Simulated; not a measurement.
## NaScSe2: optical spectrum from first principles: ground state and bands

DFT, PBE, plane-wave PAW, default files, scalar-relativistic, ground state.

The self-consistent density comes first; it also tells whether there is a gap, which decides the occupations and the need for a Drude term.

Input file input.yaml:

```yaml
crystal:
  lattice:
    - [1.9595499654, 1.1313467, 6.90267]
    - [-1.9595499654, 1.1313467, 6.90267]
    - [0.0, -2.2626934, 6.90267]
  atoms:
    - { symbol: Se, position: [0.76042, 0.76042, 0.76042] }
    - { symbol: Se, position: [0.23958, 0.23958, 0.23958] }
    - { symbol: Sc, position: [0.5, 0.5, 0.5] }
    - { symbol: Na, position: [0.0, 0.0, 0.0] }
kpoints:
  mp_grid: { grid: [7, 7, 7] }
  band_path:
    path:
      - [[0.0, 0.0, 0.0], [0.5, 0.0, 0.0], [0.5, 0.18457544, -0.18457544]]
      - [[0.81542456, 0.5, 0.18457544], [0.5, 0.5, 0.5], [0.0, 0.0, 0.0], [0.34228772, 0.0, -0.34228772]]
      - [[0.65771228, 0.34228772, 0.0], [0.5, 0.5, 0.0], [0.65771228, 0.65771228, 0.18457544], [0.5, 0.5, 0.5]]
      - [[0.5, 0.0, 0.0], [0.81542456, 0.34228772, 0.34228772]]
    npoints: 6
scf:
  occupations: { method: fermi_dirac, width: 0.05 }
  n_extra_bands: 8
hamiltonian:
  xc: pbe
  pseudopotentials: { kind: paw }
output:
  forces: true
  stress: true
  populations: true
  write_bands: true
  write_density: true
  write_potential: true
  elf: true
  volumetric_format: npy
```

On the command line:

```bash
$ dft run input.yaml --threads 4 --pin off --max-ram 8192MiB --backend cpu --events-out ev --progress --plain --runs-dir out
```

**Question.** What does this run give for the electronic bands?

The 52 valence electrons fill 26 bands exactly, which allows a gap.

ELF in the ac plane of the conventional cell at fractional y = 0.000, with atoms of Se and Sc and Na within 0.2 Å of it. It is the smooth field of the valence electrons, not physical close to the nuclei.

Valence density in the ac plane of the conventional cell at fractional y = 0.000, with atoms of Se and Sc and Na within 0.2 Å of it.

Numbers from this step:

```
volume                       : 91.82 Å³
gap on the path              : 1.268 eV
least direct gap on the path : 1.933 eV
```

The electronic bands at the labelled points (eV, zero at the Fermi level; v1 is the highest filled band, c1 the lowest empty one):

```csv
point,v4,v3,v2,v1,c1,c2,c3,c4
Γ,-2.38,-1.08,-0.64,-0.64,1.30,1.30,1.52,2.81
halfway,-2.89,-2.33,-1.40,-1.31,1.12,1.95,1.99,2.68
L,-2.86,-2.42,-2.36,-1.81,0.91,2.13,2.26,3.31
halfway,-3.07,-2.59,-2.43,-2.37,1.44,2.12,2.14,2.76
B1,-3.51,-2.82,-2.34,-2.21,1.59,1.96,2.12,2.96
jump to B,-3.51,-2.82,-2.34,-2.21,1.59,1.96,2.12,2.96
halfway,-2.61,-2.38,-1.93,-1.51,1.43,1.46,2.29,2.65
Z,-2.34,-2.34,-0.73,-0.73,1.30,1.30,1.68,3.42
halfway,-2.36,-1.83,-0.69,-0.69,1.30,1.30,1.65,3.37
Γ,-2.38,-1.08,-0.64,-0.64,1.30,1.30,1.52,2.81
halfway,-3.21,-2.47,-1.86,-1.46,1.47,1.79,2.16,2.52
X,-3.68,-2.81,-2.36,-2.24,1.61,2.02,2.09,2.91
jump to Q,-3.68,-2.81,-2.36,-2.24,1.61,2.02,2.09,2.91
halfway,-2.72,-2.59,-2.23,-2.08,1.09,2.07,2.16,3.08
F,-2.31,-2.29,-2.12,-1.90,0.63,2.13,2.27,3.50
halfway,-2.34,-2.29,-2.13,-1.90,0.65,2.13,2.26,3.49
P1,-2.43,-2.30,-2.16,-1.88,0.69,2.13,2.25,3.42
halfway,-2.52,-2.28,-1.65,-1.44,1.01,1.90,2.10,2.50
Z,-2.34,-2.34,-0.73,-0.73,1.30,1.30,1.68,3.42
jump to L,-2.86,-2.42,-2.36,-1.81,0.91,2.13,2.26,3.31
halfway,-2.70,-2.34,-2.33,-1.83,0.84,2.13,2.26,3.33
P,-2.43,-2.30,-2.16,-1.88,0.69,2.13,2.25,3.42
```

Ten even steps from '0' (0.02) to '9' (0.79), each cell a mean:
```
55310233310145
00136899875200
00247899986310
22211222221122
88874100125788
36999621379984
89997410258999
66531000002456
00001111111000
00246888875310
11147899885311
57731344321576
66522455531366
01247899986310
00135777765210
00000000000000
88752000013578
78998511369998
46998521379985
87753100014678
11112333332111
00147999986310
00025788864100
56410122100355
```

Ten steps, logarithmic in the rise over the least value, from '_' (0 e/Å³) to '@' (25 e/Å³), each cell a mean:
```
##++::________________..==**
__________..........________
________............________
____________......__________
--::::....__________....::--
@@%%++::..________..::--**@@
**==--....__________..::--++
____________________________
____________________________
__________........__________
....____..............____..
****==::____________..--++**
**++==....____..____..::==++
________..............______
____________......__________
____________________________
....______________________..
##**--::..__________..::==##
@@##==::..________..::--**%%
::......____________......::
__________........__________
________............________
____________......__________
%%**--________________..++##
```

Measured cost of this study's runs, whether or not they are used above (PBE, NaScSe2, 4 atoms, k-mesh 7×7×7, cutoff 420 eV), all on 4 threads of AMD EPYC 9R45 (Zen 5), shared host:

| run | dense mesh | wall time |
| --- | --- | --- |
| SCF and bands | – | 1.7 s |
| SCF and optical response | 10×10×10 | 21 s |
| dielectric response | – | 36 s |

[Logs are printed without paths, hosts, clocks, repeated set-up lines and the standing remarks that a program may print on its own settings, such as how far it seeks lower states.]

[Hosts, paths, dates, database ids (printed as entryN), source tags and the programs' standing remarks are cut or masked in the printed files.]
